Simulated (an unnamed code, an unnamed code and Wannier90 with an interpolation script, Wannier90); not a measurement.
Rows from a G0W0 calculation on TiZnBi2O6 (P4mm) (unnamed code; G0W0 on LDA, plane waves, PAW; 4×4×4 mesh, 527 empty bands, screening to 140 eV), in eV. Spin-orbit coupling is left out.

| row | k | band | start | Σx | Σc at the solution | Vxc |
| --- | --- | --- | --- | --- | --- | --- |
| A | (-0.500, -0.500, 0.000) | c1 | 10.815 | -11.244 | -3.903 | -15.929 |
| B | (-0.500, -0.500, 0.000) | c2 | 11.283 | -10.686 | -3.625 | -14.963 |
| C | (0.000, 0.000, -0.500) | c2 | 11.117 | -12.630 | -7.588 | -21.628 |
| D | (0.000, 0.000, -0.500) | v1 | 7.735 | -27.928 | 4.756 | -22.643 |
| E | (0.000, 0.000, -0.500) | c1 | 10.117 | -10.695 | -3.374 | -14.651 |
| F | (-0.500, -0.500, 0.000) | v1 | 8.586 | -24.839 | 3.550 | -21.122 |

Give the quasiparticle energies and the shift of each level.

The quasiparticle equation reads E = start + Σx + Σc(E) − Vxc.

| row | E (eV) | shift (eV) |
| --- | --- | --- |
| A | 11.598 | +0.783 |
| B | 11.934 | +0.651 |
| C | 12.528 | +1.411 |
| D | 7.206 | −0.529 |
| E | 10.698 | +0.582 |
| F | 8.419 | −0.166 |

Limits: not at the basis limit; d shell near the gap, gap tends to lie low; no spin-orbit coupling.

Run time: 41 min on 8 threads of Arm Neoverse V2, shared host (unnamed code, G0W0, LDA, TiZnBi2O6, 10 atoms, k-mesh 4×4×4, cutoff 420 eV, 527 empty bands, screening cutoff 140 eV, contour deformation).

[Runs of the session that timed out or met a known fault of the program may be left out.]

[Hosts, paths, dates, database ids (printed as entryN), source tags and the programs' standing remarks are cut or masked in the printed files.]
